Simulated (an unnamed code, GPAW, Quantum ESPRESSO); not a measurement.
# Angle-resolved view of monolayer MgWCl4O, part 3 of 7

Aim: the bands that angle-resolved photoemission would see on monolayer MgWCl4O, and the vacuum level. Spin–orbit coupling is left out of the bands unless a step names it.

unnamed code, Quantum ESPRESSO 7.5 and GPAW 26.7.0; DFT, LDA, plane-wave PAW, default files, scalar-relativistic (the session's first sound run).

So far, work function, upper face (eV): step 3 (relaxing the atoms) 5.04.

## Step 4: Layer-resolved bands, DOS and potential (continued)

A(k,E), middle over k along the path and E. Zero: Fermi level.

Values in eV⁻¹, 12 rows by 16 columns, each cell a mean:
```
0.50 0.30 0.34 0.44 0.46 0.44 0.47 0.44 0.29 0.38 0.45 0.45 0.42 0.43 0.53 0.53
0.66 0.67 0.54 0.21 0.19 0.32 0.54 0.67 0.67 0.43 0.19 0.24 0.52 0.69 0.67 0.66
0.45 0.43 0.59 1.04 1.09 0.96 0.66 0.44 0.43 0.73 1.08 1.01 0.61 0.41 0.41 0.45
0.98 0.37 0.07 0.07 0.09 0.12 0.45 0.85 0.21 0.06 0.08 0.07 0.07 0.15 0.63 1.04
0.57 1.02 0.96 0.54 0.56 0.74 0.74 0.67 1.12 0.79 0.53 0.57 0.97 1.31 0.96 0.52
0.21 0.33 0.61 0.97 0.93 0.76 0.51 0.24 0.37 0.75 0.96 0.93 0.59 0.26 0.17 0.20
0.03 0.03 0.04 0.05 0.05 0.05 0.04 0.03 0.03 0.04 0.05 0.05 0.04 0.03 0.03 0.03
0.18 0.26 0.31 0.24 0.20 0.20 0.20 0.19 0.29 0.31 0.22 0.24 0.30 0.27 0.21 0.18
0.64 0.64 0.79 1.14 1.21 1.20 1.04 0.64 0.65 0.88 1.20 1.11 0.79 0.64 0.59 0.63
0.63 0.61 0.84 1.03 1.03 1.04 0.93 0.62 0.61 0.96 1.02 1.06 0.97 0.69 0.70 0.65
0.92 1.04 1.01 1.02 1.11 1.11 1.06 0.94 1.10 0.93 1.08 1.03 0.98 1.11 0.97 0.92
0.56 0.58 0.83 0.43 0.33 0.32 0.39 0.55 0.68 0.74 0.36 0.42 0.77 0.77 0.52 0.56
```
Columns: k along the path (Å⁻¹) from 0 to 3.20 (not evenly spaced); rows upwards: E (eV) from -7.7 to 5.45.

A(k,E), bottom over k along the path and E. Zero: Fermi level.

Ten even steps from '0' (0.02 eV⁻¹) to '9' (1.35 eV⁻¹), each cell a mean:
```
333434444469833433444445533333
001244344443200134334442221000
222100222110122210122101111222
000132111111100123211122100000
111112333221111111233221000011
000000010111000000001000000000
000000000000000000000000000000
000000000000000000000000000000
000111111112100011011111110000
111112222221111112222221110111
000000000000000000000000000000
000000000000000000000000000000
000000000000000000000000000000
111110000000011111000000001111
888888888888888988888888999988
666679999987766678999987654556
555554455566655554445456667765
556555433334556555533444455555
554555555445555455555455544455
333221112222233322111222234433
111122222111111112222221111111
000000000000000000000000000000
```
Columns: k along the path (Å⁻¹) from 0 to 3.20 (not evenly spaced); rows upwards: E (eV) from -7.7 to 5.45.

Peaks of A(k,E) at the labelled points: for each region the eleven nearest the zero at most, each over 6 % of that point's highest, and the highest may be left out; weight and spread sum the levels within three half widths or 0.3 eV, so near peaks share levels. Peaks of the spectral function, the first 40 of 220 rows:

| point | weight on | E (eV) | A (1/eV) | weight near the peak | rms spread of levels (eV) |
| --- | --- | --- | --- | --- | --- |
| (½,0) | total | -4.74 | 4.25 | 3 | 0.224 |
| (½,0) | total | -4.46 | 4.228 | 3 | 0.232 |
| (½,0) | total | -4.16 | 4.019 | 1 | 0 |
| (½,0) | total | -3.62 | 6.277 | 3 | 0.1 |
| (½,0) | total | -3.08 | 3.703 | 1 | 0 |
| (½,0) | total | 0 | 3.25 | 1 | 0 |
| (½,0) | total | 1.18 | 3.34 | 1 | 0 |
| (½,0) | total | 1.68 | 3.362 | 1 | 0 |
| (½,0) | total | 2.62 | 3.295 | 1 | 0 |
| (½,0) | total | 3.68 | 3.459 | 1 | 0 |
| (½,0) | total | 4.06 | 3.437 | 1 | 0 |
| (½,0) | top | -5 | 0.976 | 0.572 | 0.135 |
| (½,0) | top | -4.72 | 1.483 | 0.992 | 0.21 |
| (½,0) | top | -4.46 | 1.68 | 1.124 | 0.225 |
| (½,0) | top | -4.16 | 1.393 | 0.344 | 0 |
| (½,0) | top | -3.62 | 2.213 | 0.998 | 0.095 |
| (½,0) | top | -3.08 | 0.88 | 0.226 | 0 |
| (½,0) | top | 0 | 0.364 | 0.111 | 0 |
| (½,0) | top | 1.68 | 0.136 | 0.037 | 0 |
| (½,0) | top | 2.62 | 0.54 | 0.164 | 0 |
| (½,0) | top | 3.68 | 0.948 | 0.281 | 0 |
| (½,0) | top | 4.04 | 0.737 | 0.21 | 0 |
| (½,0) | middle | -4.74 | 0.738 | 0.5 | 0.217 |
| (½,0) | middle | -4.46 | 0.568 | 0.45 | 0.244 |
| (½,0) | middle | -4.16 | 0.658 | 0.162 | 0 |
| (½,0) | middle | -3.64 | 1.198 | 0.58 | 0.103 |
| (½,0) | middle | -3.08 | 0.483 | 0.12 | 0 |
| (½,0) | middle | 0 | 1.554 | 0.477 | 0 |
| (½,0) | middle | 1.18 | 2.692 | 0.818 | 0 |
| (½,0) | middle | 1.68 | 2.358 | 0.704 | 0 |
| (½,0) | middle | 2.62 | 1.544 | 0.466 | 0 |
| (½,0) | middle | 3.68 | 1.379 | 0.397 | 0 |
| (½,0) | middle | 4.06 | 1.393 | 0.406 | 0 |
| (½,0) | bottom | -4.46 | 0.923 | 0.73 | 0.241 |
| (½,0) | bottom | -4.16 | 1.109 | 0.286 | 0 |
| (½,0) | bottom | -3.6 | 1.729 | 0.86 | 0.099 |
| (½,0) | bottom | -3.46 | 1.718 | 0.86 | 0.099 |
| (½,0) | bottom | -3.08 | 1.53 | 0.432 | 0 |
| (½,0) | bottom | 0 | 0.468 | 0.144 | 0 |
| (½,0) | bottom | 1.18 | 0.204 | 0.06 | 0 |

The DOS has structure finer than the step of the table below, so its rows give means over 1 eV, whole bins alone (the curve runs from -21.8 to 5.72 eV). Peaks (eV: height): total -16.2: 9.14, -5.9: 8.54, -4.6: 9.33, -3.6: 13.0; Cl 3p -5.8: 5.34, -4.6: 7.68, -3.7: 11.4, -3.2: 8.91; W 5d -5.9: 1.64, 0.0: 6.12, 0.6: 1.56, 2.6: 2.84; O 2p -8.3: 1.40, -6.5: 1.40, -6.0: 1.43, -3.4: 1.48; Mg 3s -16.8: 0.360, 2.6: 0.391, 3.0: 0.771, 3.7: 1.45.

* holds the states left over by the projection beside any projected weight of its own, shared among the starred shells. The DOS by E, zero at the Fermi level; means over each step; 7 of 10 lines; values in states/eV/cell:

| E (eV) | total | Cl 3p | W 5d | O 2p | Mg 3s | W 6p* | W 6s |
| --- | --- | --- | --- | --- | --- | --- | --- |
| -21 | 0 | 0 | 0 | 0 | 0 | 0 | 0 |
| -20 | 0.967 | 0.00352 | 0.101 | 0.00130 | 0.0152 | 0.00371 | 0.0858 |
| -19 | 1.03 | 0.00375 | 0.0386 | 0.00155 | 0.0164 | 0.0155 | 0.0314 |
| -18 | 0 | 0 | 0 | 0 | 0 | 0 | 0 |
| -17 | 1.94 | 0.0206 | 0.0560 | 0.00337 | 0.0930 | 0.00179 | 0.0873 |
| -16 | 5.94 | 0.0226 | 0.188 | 0.00588 | 0.0367 | 0.0134 | 0.0709 |
| -15 | 0.118 | 3.4e-4 | 0.00441 | 6.4e-5 | 1.3e-4 | 3.9e-4 | 5.5e-4 |
| -14 | 0 | 0 | 0 | 0 | 0 | 0 | 0 |
| -13 | 0 | 0 | 0 | 0 | 0 | 0 | 0 |
| -12 | 0 | 0 | 0 | 0 | 0 | 0 | 0 |
| -11 | 0 | 0 | 0 | 0 | 0 | 0 | 0 |
| -10 | 0 | 0 | 0 | 0 | 0 | 0 | 0 |
| -9 | 0.217 | 0.00640 | 0.0475 | 0.141 | 1.5e-4 | 4.5e-4 | 0.0190 |
| -8 | 0.915 | 0.0706 | 0.190 | 0.571 | 0.0151 | 0.00842 | 0.0469 |
| -7 | 2.97 | 1.34 | 0.442 | 0.839 | 0.119 | 0.0245 | 0.0883 |
| -6 | 6.67 | 3.99 | 1.20 | 1.11 | 0.0770 | 0.0517 | 0.0841 |
| -5 | 6.54 | 5.13 | 0.386 | 0.775 | 0.0752 | 0.0625 | 0.0183 |
| -4 | 8.09 | 6.80 | 0.241 | 0.932 | 0.0145 | 0.0486 | 0.00553 |
| -3 | 4.60 | 3.99 | 0.0912 | 0.482 | 0.00459 | 0.0123 | 0.00127 |
| -2 | 0 | 0 | 0 | 0 | 0 | 0 | 0 |
| -1 | 0.0187 | 0.00338 | 0.0148 | 7.7e-5 | 9.9e-5 | 1.4e-4 | 9.0e-6 |
| 0 | 4.01 | 0.752 | 2.92 | 0.129 | 0.0619 | 0.0590 | 0.00839 |
| 1 | 1.67 | 0.115 | 1.13 | 0.338 | 0.0175 | 0.0316 | 5.1e-4 |
| 2 | 1.06 | 0.199 | 0.567 | 0.0852 | 0.0637 | 0.0423 | 0.0116 |
| 3 | 2.67 | 0.583 | 1.09 | 0.0512 | 0.389 | 0.152 | 0.0661 |
| 4 | 3.01 | 0.477 | 0.555 | 0.124 | 0.665 | 0.464 | 0.156 |
| 5 | 4.59 | 0.0821 | 0.0726 | 0.0282 | 0.0909 | 2.01 | 0.250 |

This run's widths, added to any smearing of the DOS itself: Gaussian 0.15 eV, Lorentzian 0.1 eV plus 0.08 an eV of depth. Table of intensity by binding energy, zero at the Fermi level; values in % of the maximum within 13 eV:

| binding energy (eV) | 21.2 eV | 150 eV | 1486.7 eV | 5950 eV |
| --- | --- | --- | --- | --- |
| -1 | 1.14 | 0.882 | 1.41 | 1.15 |
| 0 | 41.1 | 9.70 | 71.6 | 71.4 |
| 1 | 2.79 | 2.18 | 3.05 | 2.30 |
| 2 | 4.94 | 4.70 | 3.94 | 2.06 |
| 3 | 47.5 | 44.3 | 33.8 | 13.0 |
| 4 | 77.3 | 76.8 | 51.7 | 21.1 |
| 5 | 64.4 | 58.9 | 50.1 | 25.8 |
| 6 | 65.0 | 54.7 | 59.9 | 41.8 |
| 7 | 30.4 | 26.8 | 28.4 | 21.2 |
| 8 | 10.3 | 8.82 | 9.75 | 8.25 |
| 9 | 4.27 | 3.91 | 4.72 | 4.21 |
| 10 | 1.63 | 1.95 | 2.81 | 2.56 |
| 11 | 0.961 | 1.62 | 2.82 | 2.76 |
| 12 | - | 1.75 | 3.59 | 3.71 |
| 13 | - | 2.39 | 5.58 | 5.99 |
| 14 | - | 4.32 | 11.0 | 12.2 |
| 15 | - | 11.8 | 32.2 | 36.3 |
| 16 | - | 32.5 | 84.3 | 93.6 |
| 17 | - | 19.2 | 48.4 | 53.1 |
| 18 | - | 8.35 | 18.6 | 18.9 |
| 19 | - | 9.99 | 17.9 | 14.9 |
| 20 | - | 8.13 | 14.4 | 11.6 |
| 21 | - | 3.30 | 6.10 | 5.21 |

Maxima picked by a test of local sharpness, so broad peaks and shoulders can be missing; peaks within 0.45 eV of a curve's cut are left out. Valence peaks, by row:

| photon energy (eV) | binding energy (eV) | height (% of the maximum within 13 eV) | main shell | its share (%) |
| --- | --- | --- | --- | --- |
| 21.2 | 5.85 | 66.82 | Cl 3p | 66.35 |
| 21.2 | 4.4 | 82.95 | Cl 3p | 85.56 |
| 21.2 | 3.6 | 100 | Cl 3p | 88.16 |
| 21.2 | 0.1 | 57.12 | W 5d | 82.58 |
| 150 | 19.3 | 10.4 | O 2s | 79.06 |
| 150 | 16.15 | 33.22 | Cl 3s | 96.04 |
| 150 | 5.85 | 56.01 | Cl 3p | 79.79 |
| 150 | 4.35 | 81.24 | Cl 3p | 89.75 |
| 150 | 3.6 | 100 | Cl 3p | 90.18 |
| 150 | 0.1 | 13.12 | Cl 3p | 64.93 |
| 1487 | 19.25 | 18.26 | O 2s | 62.87 |
| 1487 | 16.1 | 85.34 | Cl 3s | 94.8 |
| 1487 | 5.85 | 61.44 | Cl 3p | 47.11 |
| 1487 | 4.5 | 58.6 | Cl 3p | 77.26 |
| 1487 | 3.6 | 64.75 | Cl 3p | 87.34 |
| 1487 | 0.1 | 100 | W 5d | 92.09 |
| 5950 | 16.1 | 94.42 | Cl 3s | 95.14 |
| 5950 | 5.9 | 42.43 | W 5d | 68.55 |
| 5950 | 4.6 | 26.68 | Cl 3p | 47.28 |
| 5950 | 3.6 | 23.84 | Cl 3p | 67.45 |
| 5950 | 0.1 | 100 | W 5d | 96.42 |

From the Fermi level. Table of planar mean, electrostatic potential by z:

| z (Å) | planar mean, electrostatic potential (eV) |
| --- | --- |
| 0.0 | 5.11 |
| 0.5 | 5.15 |
| 1.0 | 5.19 |
| 1.5 | 5.19 |
| 2.0 | 5.19 |
| 2.5 | 5.19 |
| 3.0 | 5.19 |
| 3.5 | 5.19 |
| 4.0 | 5.19 |
| 4.5 | 5.19 |
| 5.0 | 5.19 |
| 5.5 | 5.18 |
| 6.0 | 5.13 |
| 6.5 | 4.88 |
| 7.0 | 3.46 |
| 7.5 | -0.329 |
| 8.0 | -3.43 |
| 8.5 | -2.81 |
| 9.0 | -4.25 |
| 9.5 | -9.71 |
| 10.0 | -9.50 |
| 10.5 | -4.54 |
| 11.0 | -4.36 |
| 11.5 | -1.85 |
| 12.0 | 2.29 |
| 12.5 | 4.54 |
| 13.0 | 4.95 |
| 13.5 | 5.03 |
| 14.0 | 5.04 |
| 14.5 | 5.04 |
| 15.0 | 5.04 |
| 15.5 | 5.04 |
| 16.0 | 5.04 |
| 16.5 | 5.04 |
| 17.0 | 5.04 |
| 17.5 | 5.04 |
| 18.0 | 5.04 |
| 18.5 | 5.07 |

The intensity has structure finer than the step of the table below, so its rows give means over 1 eV, whole bins alone (the curve runs from -21.8 to 1.43 eV). Peaks (eV: height): Cl K-beta -3.7: 99.9; Cl K-beta, E along x -3.6: 124; Cl K-beta, E along y -4.4: 88.9; Cl K-beta, E along z -3.6: 104; Cl L2,3 -16.1: 100.0.

Shapes are the site's partial DOS without matrix elements, which overweights lines from ligand s bands. Intensity against emission energy less the core level's binding energy, zero at the Fermi level; means over each step; 7 of 11 lines; values in % of the unpolarised maximum:

| emission energy less the core level's binding energy (eV) | Cl K-beta | Cl K-beta, E along x | Cl K-beta, E along y | Cl K-beta, E along z | Cl L2,3 | Mg L2,3 | O K |
| --- | --- | --- | --- | --- | --- | --- | --- |
| -21 | 0.270 | 0.255 | 0.271 | 0.285 | 2.57 | 3.93 | 0.259 |
| -20 | 0.326 | 0.305 | 0.323 | 0.349 | 4.12 | 9.24 | 0.343 |
| -19 | 0.384 | 0.359 | 0.368 | 0.423 | 7.51 | 11.7 | 0.405 |
| -18 | 0.462 | 0.393 | 0.425 | 0.565 | 17.9 | 13.9 | 0.456 |
| -17 | 0.617 | 0.453 | 0.531 | 0.867 | 55.9 | 36.3 | 0.658 |
| -16 | 0.729 | 0.536 | 0.652 | 0.997 | 92.3 | 32.0 | 0.824 |
| -15 | 0.738 | 0.626 | 0.722 | 0.864 | 42.0 | 10.9 | 0.781 |
| -14 | 0.824 | 0.756 | 0.838 | 0.876 | 13.3 | 4.31 | 0.890 |
| -13 | 1.01 | 0.952 | 1.05 | 1.04 | 6.10 | 2.54 | 1.17 |
| -12 | 1.32 | 1.25 | 1.38 | 1.34 | 3.50 | 1.96 | 1.68 |
| -11 | 1.83 | 1.71 | 1.93 | 1.84 | 2.28 | 1.93 | 2.72 |
| -10 | 2.74 | 2.56 | 2.90 | 2.76 | 1.64 | 2.55 | 5.63 |
| -9 | 4.74 | 4.44 | 4.99 | 4.77 | 1.32 | 5.48 | 21.7 |
| -8 | 10.4 | 9.99 | 10.6 | 10.5 | 1.34 | 23.0 | 48.0 |
| -7 | 29.0 | 22.9 | 32.5 | 31.8 | 3.19 | 77.8 | 77.1 |
| -6 | 57.5 | 40.3 | 74.1 | 58.2 | 3.94 | 64.8 | 96.8 |
| -5 | 79.9 | 81.4 | 85.1 | 73.2 | 2.20 | 54.6 | 78.3 |
| -4 | 95.7 | 118 | 81.9 | 86.8 | 0.994 | 17.0 | 85.5 |
| -3 | 65.1 | 73.9 | 48.0 | 73.5 | 0.546 | 6.43 | 48.8 |
| -2 | 15.9 | 17.0 | 13.0 | 17.7 | 0.359 | 1.63 | 6.54 |
| -1 | 7.37 | 8.10 | 6.20 | 7.54 | 0.306 | 1.64 | 3.08 |
| 0 | 7.49 | 7.36 | 6.26 | 7.34 | 0.446 | 35.5 | 4.45 |

Window up to 5.7 eV. Shell moments, by row:

| element | shell | occupied states an atom | centre of occupied part (eV) | rms width of occupied part (eV) | centre up to the window's top (eV) | rms width up to the window's top (eV) |
| --- | --- | --- | --- | --- | --- | --- |
| Cl | 3s | 1.909 | -15.78 | 1.932 | -15.09 | 4.051 |
| Cl | 3p | 5.437 | -4.575 | 1.393 | -4.014 | 2.373 |
| Mg | 3s | 0.5089 | -9.139 | 5.765 | -0.1281 | 6.545 |
| Mg | 3p* | 0.1738 | -4.314 | 2.218 | 4.519 | 2.168 |
| O | 2s | 1.742 | -19.01 | 2.309 | -17.29 | 6.391 |
| O | 2p | 4.894 | -5.667 | 1.72 | -4.686 | 3.044 |
| W | 6s | 0.5445 | -12.29 | 5.785 | -3.609 | 9.337 |
| W | 6p* | 0.2727 | -6.298 | 4.809 | 4.162 | 3.231 |
| W | 5d | 4.458 | -5.012 | 4.766 | -1.494 | 4.806 |

The spectra weight each projected shell by its atomic cross section (Dirac–Hartree–Slater) and angular factor, for unpolarised light with the analyser at 90° from the beam. Broadening, on top of any smearing of the DOS itself: a Gaussian of 0.15 eV and a Lorentzian of 0.1 eV plus 0.08 times the binding energy (full widths), Fermi edge at 300 K. Each atom is damped by exp[−depth/(λ cos θ)], θ = 75° from the normal, λ from the universal curve. Curves are cut 10 eV under the photon energy, above any shell that the free atom's threshold puts out of reach, or at the lower edge of the window: 11.2 eV at 21.2 eV, 21.8 eV at 150 eV, 21.8 eV at 1486.7 eV and 21.8 eV at 5950 eV. A star in tables and legends marks shells that hold the states left over by the projection (0.8 % of the filled ones), a stand-in for orbitals that the files don't project on. Dipole terms alone, which is rough above 3 keV; no background, satellites or final-state effects.

Share of each shell in the spectrum's area (%), by photon energy:

| shell | 21.2 eV | 150 eV | 1486.7 eV | 5950 eV |
| --- | --- | --- | --- | --- |
| Cl 3s | 0.0 | 20.2 | 39.0 | 53.0 |
| Cl 3p | 71.3 | 61.5 | 29.7 | 10.4 |
| O 2s | 0.0 | 6.2 | 6.5 | 4.9 |
| O 2p | 11.7 | 10.8 | 0.9 | 0.2 |
| W 6s | 0.0 | 0.1 | 0.5 | 1.8 |
| W 5d | 16.9 | 1.1 | 22.9 | 29.1 |

Cross sections used, in Mb an electron:

| shell | 21.2 eV | 150 eV | 1486.7 eV | 5950 eV |
| --- | --- | --- | --- | --- |
| Cl 3s | - | 0.079 | 0.0012 | 4.5e-5 |
| Cl 3p | 2.7 | 0.088 | 3.8e-4 | 4.0e-6 |
| O 2s | - | 0.15 | 9.4e-4 | 1.8e-5 |
| O 2p | 2.7 | 0.098 | 6.3e-5 | 3.1e-7 |
| W 6s | 0.033 | 0.0060 | 2.4e-4 | 2.2e-5 |
| W 5d | 5.5 | 0.012 | 0.0015 | 4.8e-5 |

Regions along c: top from 10.7 to 15.4 Å, middle from 8.9 to 10.2 Å, bottom from 3.7 to 8.2 Å. The top region's edge passes close to a layer, so the weights are only a guide.

States with weight above 0.08 nearest the zero at (½,0) of the zone, within the window kept, -7.9 to 5.5 eV (levels that the program groups as degenerate share a row):

| E (eV) | weight, total | weight, top | weight, middle | weight, bottom |
| --- | --- | --- | --- | --- |
| -3.69 | 1.00 | 0.36 | 0.23 | 0.19 |
| -3.59 | 1.00 | 0.38 | 0.16 | 0.29 |
| -3.44 | 1.00 | 0.26 | 0.19 | 0.37 |
| -3.08 | 1.00 | 0.23 | 0.12 | 0.43 |
| 0.00 | 1.00 | 0.11 | 0.48 | 0.14 |
| 1.17 | 1.00 | 0.03 | 0.82 | 0.06 |
| 1.69 | 1.00 | 0.04 | 0.70 | 0.04 |
| 2.62 | 1.00 | 0.16 | 0.47 | 0.14 |
| 3.67 | 1.00 | 0.28 | 0.40 | 0.14 |
| 4.05 | 1.00 | 0.21 | 0.41 | 0.20 |

States with weight above 0.08 nearest the zero at Γ of the zone, within the window kept, -7.9 to 5.5 eV (levels that the program groups as degenerate share a row):

| E (eV) | weight, total | weight, top | weight, middle | weight, bottom |
| --- | --- | --- | --- | --- |
| -3.67 | 1.00 | 0.22 | 0.12 | 0.48 |
| -3.60 | 1.00 | 0.50 | 0.14 | 0.17 |
| -3.42 | 1.00 | 0.38 | 0.15 | 0.18 |
| -3.15 | 1.00 | 0.18 | 0.13 | 0.46 |
| -0.33 | 1.00 | 0.10 | 0.64 | 0.04 |
| -0.26 | 1.00 | 0.11 | 0.46 | 0.15 |
| 0.13 | 1.00 | 0.05 | 0.62 | 0.18 |
| 2.44 | 1.00 | 0.28 | 0.36 | 0.13 |
| 2.78 | 1.00 | 0.11 | 0.61 | 0.10 |
| 3.05 | 1.00 | 0.19 | 0.42 | 0.22 |

States with weight above 0.08 nearest the zero at (0,½) of the zone, within the window kept, -7.9 to 5.5 eV (levels that the program groups as degenerate share a row):

| E (eV) | weight, total | weight, top | weight, middle | weight, bottom |
| --- | --- | --- | --- | --- |
| -3.79 | 1.00 | 0.45 | 0.17 | 0.20 |
| -3.51 | 1.00 | 0.26 | 0.31 | 0.23 |
| -3.35 | 1.00 | 0.33 | 0.10 | 0.33 |
| -3.19 | 1.00 | 0.26 | 0.12 | 0.40 |
| -0.35 | 1.00 | 0.10 | 0.58 | 0.06 |
| 0.11 | 1.00 | 0.11 | 0.48 | 0.14 |
| 0.18 | 1.00 | 0.06 | 0.65 | 0.17 |
| 2.24 | 1.00 | 0.20 | 0.47 | 0.12 |
| 2.70 | 1.00 | 0.18 | 0.46 | 0.16 |
| 3.46 | 1.00 | 0.11 | 0.52 | 0.15 |

States with weight above 0.08 nearest the zero at (½,½) of the zone, within the window kept, -7.9 to 5.5 eV (levels that the program groups as degenerate share a row):

| E (eV) | weight, total | weight, top | weight, middle | weight, bottom |
| --- | --- | --- | --- | --- |
| -3.68 | 1.00 | 0.36 | 0.23 | 0.19 |
| -3.59 | 1.00 | 0.38 | 0.16 | 0.30 |
| -3.44 | 1.00 | 0.26 | 0.19 | 0.37 |
| -3.08 | 1.00 | 0.23 | 0.12 | 0.43 |
| -0.01 | 1.00 | 0.11 | 0.48 | 0.14 |
| 1.17 | 1.00 | 0.03 | 0.82 | 0.06 |
| 1.69 | 1.00 | 0.04 | 0.70 | 0.04 |
| 2.63 | 1.00 | 0.16 | 0.47 | 0.14 |
| 3.68 | 1.00 | 0.28 | 0.40 | 0.14 |
| 4.05 | 1.00 | 0.21 | 0.41 | 0.20 |

The largest force component on a free atom is 0.072 eV/Å. The relaxation held a dispersion term that this run leaves out, so the two needn't agree; the term doesn't enter the levels. At the Fermi level the DOS is 8.30 states/eV a cell, and on the broadened curves W 5d holds 72 % of the total there.

Measured cost: 38 s on 4 threads of Intel Xeon Platinum 8488C (Sapphire Rapids), shared host (unnamed code, SCF, states at listed k-points, fields at the nuclei and DOS, LDA, MgWCl4O, 7 atoms, k-mesh 8×4×1, cutoff 420 eV).

(Part 3 of 7 ends here.)

[Logs are printed without paths, hosts, clocks, repeated set-up lines and the standing remarks that a program may print on its own settings, such as how far it seeks lower states.]

[Hosts, paths, dates, database ids (printed as entryN), source tags and the programs' standing remarks are cut or masked in the printed files.]

[Maps of the electrostatic potential energy from the unnamed code leave out the sawtooth potential of an applied field or a dipole correction, so their vacuum need not be flat; work functions include it.]
